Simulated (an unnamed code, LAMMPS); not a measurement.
# Glassy 62P2O5-33BaO-4SnO2 (mol %) (124 atoms): a short ab initio trajectory

Aim: follow glassy 62P2O5-33BaO-4SnO2 (mol %) (124 atoms) for a short time with forces from DFT, then look at structure and electrons in the last frame.

Main program and level: unnamed code; Kohn-Sham DFT, PBE, PAW (set soft_2), plane waves.

### Step 1. Starting point

The cell holds 124 atoms: 30 P, 8 Ba, 1 Sn and 85 O. Cell: a = 12.315 Å, b = 12.315 Å, c = 12.315 Å, α = 90.0°, β = 90.0°, γ = 90.0°. 124 atoms (30 P, 8 Ba, 1 Sn, 85 O) placed at random at 3.14 g/cm³, melted at 4000 K for 10 ps at fixed volume with the Morse and Coulomb pair potential with partial charges (Pedone, Malavasi, Menziani, Cormack and Segre, J. Phys. Chem. B 110, 11780 (2006)). Quenched from 4000 K to 300 K at 50 K/ps and fixed volume, held 10 ps at zero pressure.

Limits known from the start: The quench rate of 50 K/ps is orders of magnitude faster than experiment, which tends to freeze in extra defects. The starting topology of bonds comes from the classical model. Only the Γ point is sampled, in a cell whose shortest periodic width is 12 Å. Spin–orbit coupling is left out, which matters for the levels of the heavy elements.

### Step 2. The classical run that made the cell

A classical potential makes the cell.

This step: classical MD, Morse and Coulomb pair potential with partial charges (Pedone, Malavasi, Menziani, Cormack and Segre, J. Phys. Chem. B 110, 11780 (2006)) (LAMMPS 22 Jul 2025 - Update 4).

Contents of in.lmp:

```
# melt-quench of P30Ba8Sn1O85
units metal
atom_style charge
boundary p p p
region box block 0 12.2869 0 12.2869 0 12.2869
create_box 4 box
mass 1 30.9738   # P
mass 2 137.3270   # Ba
mass 3 118.7100   # Sn
mass 4 15.9990   # O
create_atoms 1 random 30 431844 NULL overlap 1.5 maxtry 2000
create_atoms 2 random 8 431851 NULL overlap 1.5 maxtry 2000
create_atoms 3 random 1 431858 NULL overlap 1.5 maxtry 2000
create_atoms 4 random 85 431865 NULL overlap 1.5 maxtry 2000
pair_style hybrid/overlay pedone 5.5 coul/long 8.0
pair_coeff * * coul/long
pair_coeff 1 4 pedone 0.831326 2.585833 1.800790 1   # P-O
pair_coeff 2 4 pedone 0.065011 1.547596 3.393410 5   # Ba-O
pair_coeff 3 4 pedone 0.079400 2.156770 2.633076 3   # Sn-O
pair_coeff 4 4 pedone 0.042395 1.379316 3.618701 22   # O-O
set type 1 charge 3
set type 2 charge 1.2
set type 3 charge 2.4
set type 4 charge -1.2
kspace_style pppm 1.0e-4
neigh_modify delay 0 every 1 check yes
thermo_style custom step time temp pe press density
thermo_modify norm yes
timestep 0.002
thermo 100
min_style cg
minimize 1e-4 1e-4 200 2000
reset_timestep 0
velocity all create 4000 431845 mom yes dist gaussian
# [... 11 lines left out ...]
fix md all nvt temp 4000 300 0.2
run 37000 post no
unfix md
thermo 1666
fix md all npt temp 300 300 0.2 iso 0 0 2
run 5000 post no
unfix md
write_dump all custom glass.dump id type xs ys zs modify sort id
```

On the command line:

```bash
$ lmp -in in.lmp -log none -nocite
```

Numbers of over 12 decimals in the logs are rounded to 6 here.

The log of the run:

```text
LAMMPS (22 Jul 2025 - Update 4)
Created orthogonal box = (0 0 0) to (12.2869 12.2869 12.2869)
Created 30 atoms
Created 8 atoms
Created 1 atoms
Created 85 atoms
PPPM initialization ...
  G vector (1/distance) = 0.39177553
  grid = 15 15 15
  estimated relative force accuracy = 4.6260294e-05
   Step          Time           Temp          PotEng         Press         Density
         0   0              0             -6.3849492      453632.81      3.1389931
        89   0.178          0             -20.330213      13124.555      3.1389931
Minimization stats:
  Stopping criterion = energy tolerance
  Energy initial, next-to-last, final =
     -6.38494917934645   -20.328477196024  -20.3302130417158
  Force two-norm initial, final = 369.34965 4.756067
  Iterations, force evaluations = 89 123
   Step          Time           Temp          PotEng         Press         Density
         0   0              4000          -20.330213      49744.852      3.1389931
       500   1              1993.6566     -20.279011      19784.734      3.1389931
      1000   2              1767.8544     -20.274871     -740.1321       3.1389931
   Step          Time           Temp          PotEng         Press         Density
      1000   2              1767.8544     -20.274871     -740.1321       3.1389931
      1666   3.332          4396.1412     -19.92789       68774.354      3.1389931
      2499   4.998          3733.6783     -19.963708      53086.647      3.1389931
      3332   6.664          3416.8912     -20.058331      57287.82       3.1389931
      4165   8.33           4136.5782     -20.040409      33598.841      3.1389931
      4998   9.996          3582.7337     -19.984859      44318.55       3.1389931
      5831   11.662         4123.0287     -20.016366      77629.769      3.1389931
[... 1 line left out ...]
   Step          Time           Temp          PotEng         Press         Density
[... 12 lines left out ...]
   Step          Time           Temp          PotEng         Press         Density
[... 1 line left out ...]
     43316   86.632         315.46116     -20.575894     -20922.742      3.1264165
     44982   89.964         306.6091      -20.582341     -7326.9741      3.1362076
     46648   93.296         287.97944     -20.583507      2109.0649      3.1641212
     48000   96             252.47765     -20.586458     -6166.5084      3.117356
```

### Step 3. Single point at the start

The forces at the start show how far the geometry lies from a minimum of this functional.

Contents of input.yaml:

```yaml
crystal:
  lattice:
    - [12.31526, 0.0, 0.0]
    - [0.0, 12.31526, 0.0]
    - [0.0, 0.0, 12.31526]
  atoms:
    - { symbol: P, position: [0.14756, 0.04333, 0.61499] }
    - { symbol: P, position: [0.0819, 0.97631, 0.15378] }
    - { symbol: P, position: [0.88077, 0.12632, 0.11348] }
    - { symbol: P, position: [0.10062, 0.26085, 0.86321] }
    - { symbol: P, position: [0.4931, 0.60245, 0.63279] }
    - { symbol: P, position: [0.45938, 0.53281, 0.96857] }
    - { symbol: P, position: [0.91907, 0.37513, 0.58063] }
    - { symbol: P, position: [0.97561, 0.15668, 0.4606] }
    - { symbol: P, position: [0.13301, 0.26252, 0.2892] }
    - { symbol: P, position: [0.54396, 0.78474, 0.46425] }
    - { symbol: P, position: [0.42238, 0.19076, 0.0819] }
    - { symbol: P, position: [0.39965, 0.41152, 0.18178] }
    - { symbol: P, position: [0.93291, 0.78687, 0.0847] }
    - { symbol: P, position: [0.04722, 0.48446, 0.97254] }
    - { symbol: P, position: [0.73119, 0.61063, 0.71186] }
    - { symbol: P, position: [0.35808, 0.96733, 0.50608] }
    - { symbol: P, position: [0.81584, 0.56275, 0.47603] }
    - { symbol: P, position: [0.33485, 0.89008, 0.83429] }
    - { symbol: P, position: [0.22615, 0.07146, 0.97321] }
    - { symbol: P, position: [0.80261, 0.5382, 0.93241] }
    - { symbol: P, position: [0.47601, 0.30567, 0.84558] }
    - { symbol: P, position: [0.27856, 0.35337, 0.71106] }
    - { symbol: P, position: [0.51658, 0.10576, 0.65721] }
    - { symbol: P, position: [0.98693, 0.74763, 0.46928] }
    - { symbol: P, position: [0.02881, 0.48368, 0.22679] }
    - { symbol: P, position: [0.95806, 0.90566, 0.85939] }
    - { symbol: P, position: [0.32089, 0.7959, 0.18529] }
    - { symbol: P, position: [0.00631, 0.70854, 0.70938] }
    - { symbol: P, position: [0.43474, 0.01035, 0.26943] }
    - { symbol: P, position: [0.23336, 0.75879, 0.41854] }
    - { symbol: Ba, position: [0.24014, 0.46618, 0.44645] }
    - { symbol: Ba, position: [0.69508, 0.34674, 0.17963] }
    [... 86 atom lines left out ...]
    - { symbol: O, position: [0.14001, 0.21757, 0.17899] }
    - { symbol: O, position: [0.39873, 0.71357, 0.14942] }
    - { symbol: O, position: [0.23711, 0.26616, 0.3516] }
    - { symbol: O, position: [0.33275, 0.11647, 0.02647] }
    - { symbol: O, position: [0.52873, 0.69468, 0.55162] }
    - { symbol: O, position: [0.25131, 0.03003, 0.54702] }
kpoints:
  mp_grid: { grid: [1, 1, 1] }
hamiltonian:
  xc: pbe
scf:
  occupations: { method: fixed }
output:
  forces: true
  stress: true
```

On the command line:

```bash
$ dft run input.yaml --threads 4 --pin off --max-ram 8192MiB --backend cpu --events-out ev --progress --plain --runs-dir out
```

The log of the run:

```text
Engine: dft, aarch64-unknown-linux-gnu
Pseudopotentials: kind: paw
Pseudopotential: P, paw, valence charge 5, recommended cutoff 420 eV (normal), P.paw
Pseudopotential: Ba, paw, valence charge 10, recommended cutoff 420 eV (normal), Ba.paw
Pseudopotential: Sn, paw, valence charge 14, recommended cutoff 420 eV (normal), Sn.paw
Pseudopotential: O, paw, valence charge 6, recommended cutoff 420 eV (normal), O.paw
[... 5 lines on functional and potentials left out ...]
Crystal: 124 atoms, lattice volume = 1867.802 Å³
Basis set: ecut = 420 eV, 36377 PW (Γ), exchange–correlation on 180×180×180 points (8 copies of the dense FFT grid, shifted against one another)
Bands: 501, of which v1, the nominal top of the filled ones, is band 377 counted from 1 (376 counted from 0)
Symmetry: 1 space group operations
Space group: P1 (ITA 1), of the structure as read, at distance tolerance 1.2e-4 Å
k-points: 1
[... 9 lines on functional and potentials left out ...]
Initial density: superposition of atomic densities (neutral atoms: chi_scale 0, normalization atom), corrected by the library's trained network
Initial wavefunctions: pseudopotential atomic-orbital guess
Functional: x = pbe(κ = 0.804, μ = 0.219515), c = pbe(β = 0.066725)
SCF iter   1: F=—  HF=-124564.403412 eV  |F-HF|=—  |Δ(HF+E_count)|=         —  Δρ=5.36e-3  dr2=8.28e-1  ethr=1.77e-3  ⟨swp⟩=7.0  Hψ=1863  notcnv=0  defer=122
preconditioner: auto → Resta (q_TF=auto, 2.345 Å⁻¹)  ε∞=3.1  [insulator: Δε(μ)=1.827 eV  Ē_g=15.973 eV  n_scr=436 (ndim 8)  ℏωp=23.3 eV  f_vac=0.174  ε∞_Penn≈3.1]
SCF iter   2: F=—  HF=-124564.214820 eV  |F-HF|=—  |Δ(HF+E_count)|=   1.89e-1  Δρ=2.83e-3  dr2=1.70e-1  ethr=1.10e-4  ⟨swp⟩=4.0  Hψ=849  notcnv=0  defer=122
SCF iter   3: F=—  HF=-124564.180969 eV  |F-HF|=—  |Δ(HF+E_count)|=   3.39e-2  Δρ=1.14e-3  dr2=5.01e-2  ethr=2.26e-5  ⟨swp⟩=5.0  Hψ=676  notcnv=0  defer=116
automatic band count: iteration 3 solves 495 bands in place of 501: the levels show a gap, and the empty bands left out lie too high to hold charge; the band table lists the bands solved (type scf.n_extra_bands for more)
SCF iter   4: F=—  HF=-124564.166909 eV  |F-HF|=—  |Δ(HF+E_count)|=   1.41e-2  Δρ=4.98e-4  dr2=4.87e-3  ethr=6.64e-6  ⟨swp⟩=6.0  Hψ=715  notcnv=0  defer=116
SCF iter   5: F=—  HF=-124564.166516 eV  |F-HF|=—  |Δ(HF+E_count)|=   3.93e-4  Δρ=2.71e-4  dr2=1.24e-3  ethr=6.46e-7  ⟨swp⟩=3.0  Hψ=891  notcnv=0  defer=116
SCF iter   6: F=—  HF=-124564.166451 eV  |F-HF|=—  |Δ(HF+E_count)|=   6.53e-5  Δρ=7.81e-5  dr2=9.98e-5  ethr=1.64e-7  ⟨swp⟩=3.0  Hψ=708  notcnv=0  defer=116
SCF iter   7: F=—  HF=-124564.170847 eV  |F-HF|=—  |Δ(HF+E_count)|=   4.40e-3  Δρ=4.02e-5  dr2=2.62e-5  ethr=1.32e-8  ⟨swp⟩=3.0  Hψ=898  notcnv=0  defer=116
SCF iter   8: F=—  HF=-124564.170849 eV  |F-HF|=—  |Δ(HF+E_count)|=   2.37e-6  Δρ=1.12e-5  dr2=2.48e-6  ethr=3.47e-9  ⟨swp⟩=3.0  Hψ=750  notcnv=0  defer=116
SCF iter   9: F=—  HF=-124564.170851 eV  |F-HF|=—  |Δ(HF+E_count)|=   1.85e-6  Δρ=5.28e-6  dr2=4.91e-7  ethr=3.28e-10  ⟨swp⟩=3.0  Hψ=730  notcnv=0  defer=116
SCF iter  10: F=—  HF=-124564.170851 eV  |F-HF|=—  |Δ(HF+E_count)|=   1.02e-7  Δρ=2.67e-6  dr2=1.22e-7  ethr=1.33e-11  ⟨swp⟩=7.0  Hψ=1922  notcnv=0
SCF iter  11: F=-124564.170851 eV  HF=-124564.170851 eV  |F-HF|=7.45e-9  |Δ(HF+E_count)|=   1.03e-8  Δρ=6.79e-7  dr2=1.14e-8  ethr=1.33e-11  ⟨swp⟩=5.0  Hψ=1473  notcnv=0
SCF 1 converged in 11 iterations: F = -124564.170851 eV  dr2 = 1.14e-8
  greatest PAW one-centre occupation: 0.995 electrons in one spin orbital (limit 2), on the Sn atom at site 38 (counted from 0), in its partial waves of l = 2
SCF converged after 11 iterations
Free energy (F): -124564.170851 eV
Harris-Foulkes:  -124564.170851 eV  (|F-HF|=7.45e-9)
Internal energy: -124564.170851 eV  (E = F + TS)
E sigma→0 (E₀):  -124564.170851 eV
Fermi energy:    5.123897 eV
--- Per-component energies (eV) ---
  E_band       = -3876.019034
  E_kinetic    = 19000.996682
  E_local      = -56898.204342  (includes V_loc(G=0)·N_el)
  E_nonlocal   = 5422.602872
  E_hartree    = 21837.056927
  E_xc         = -9901.393450
  E_vxc        = -11082.686375  (∫ρ·V_xc dr)
  E_paw        = -76527.166803  (= ΣΔE_a)
  E_vpaw       = -3993.059375  (= ΣTr[D̂ρ^β])
  E_aug_tail   = 0.214483  (compensation charges beyond the density's cutoff)
  E_ewald      = -27498.277220
  E_smearing   = -0.000000  (= −TS)
  E_closure    = 0.000000  (closes the sum)
  Σ components = -124564.170851   (vs F -124564.170851, Δ=0.00e0)
--- Forces (eV/Å), atoms counted from 1 ---
  atom   1  P     -2.01155728    -1.31080207     4.81163522
  atom   2  P     -1.18282474     0.18594659     4.92964187
  atom   3  P     -0.76473220    -0.16924318    -1.38869784
  atom   4  P     -1.73865464     0.20674471    -2.04626650
  atom   5  P     -1.24856627     0.81275311     0.54137313
  atom   6  P      0.09714093     0.08946472    -3.67346925
  atom   7  P      2.78166218     1.48684796     2.06613881
  atom   8  P      2.19258974     1.39807467    -0.08986431
  atom   9  P      0.74157862    -0.76601936    -2.12278141
  atom  10  P     -1.59691816     0.96544896    -1.04530863
  atom  11  P      4.31871912    -0.74109933    -1.02140764
  atom  12  P     -1.82376921     3.47288693     1.82647347
  atom  13  P      3.75414981    -2.65547391    -1.38323789
  atom  14  P      0.37678087     1.35021413     1.67386672
[...]
atom 123  O     -0.16778291    -1.05467208     1.37442034
  atom 124  O      3.09563409     0.59209551    -2.86439588
  max |Σ_I F_I| component: 2.75e-5 eV/Å
--- Stress (GPa, compression-positive) ---
        0.676797       0.059814       0.230423
        0.059815       3.235105      -0.020192
        0.230425      -0.020192       1.883872
  P = ⅓ Tr σ = 1.9319 GPa (19.319 kbar)
```

It took 36 s on 4 threads of Arm Neoverse V1, shared host; peak memory 2.6 GiB; 2.3 min of CPU time.

Reading the cycles: dr2 is the Hartree energy of the density residual (eV), the measure of convergence; HF is the Harris–Foulkes estimate of the energy, which meets the free energy F at convergence.

Numbers from this run:

| Item | Value |
| --- | --- |
| free energy | -124564.1709 eV |
| free energy per atom | -1004.5498 eV/atom |
| SCF cycles | 11 |
| pressure | 1.932 GPa |
| r.m.s. force component | 1.472 eV/Å |
| longest force | 5.639 eV/Å |
| Fermi energy | 5.124 eV |

The r.m.s. force component of 1.5 eV/Å and the pressure of 1.9 GPa set the starting point.

Length of the force by element:

| element | coordination | atoms | mean length of the force (eV/Å) | spread | least | most |
| --- | --- | --- | --- | --- | --- | --- |
| Ba | all | 8 | 1.30 | 0.638 | 0.635 | 2.39 |
| O | all | 85 | 1.86 | 0.990 | 0.139 | 4.26 |
| P | all | 30 | 3.51 | 1.16 | 1.59 | 5.64 |
| Sn | all | 1 | 1.57 | 0 | 1.57 | 1.57 |

(Part 1 of 3 ends here.)

[Logs are printed without paths, hosts, clocks, repeated set-up lines and the standing remarks that a program may print on its own settings, such as how far it seeks lower states.]

[Hosts, paths, dates, database ids (printed as entryN), source tags and the programs' standing remarks are cut or masked in the printed files.]
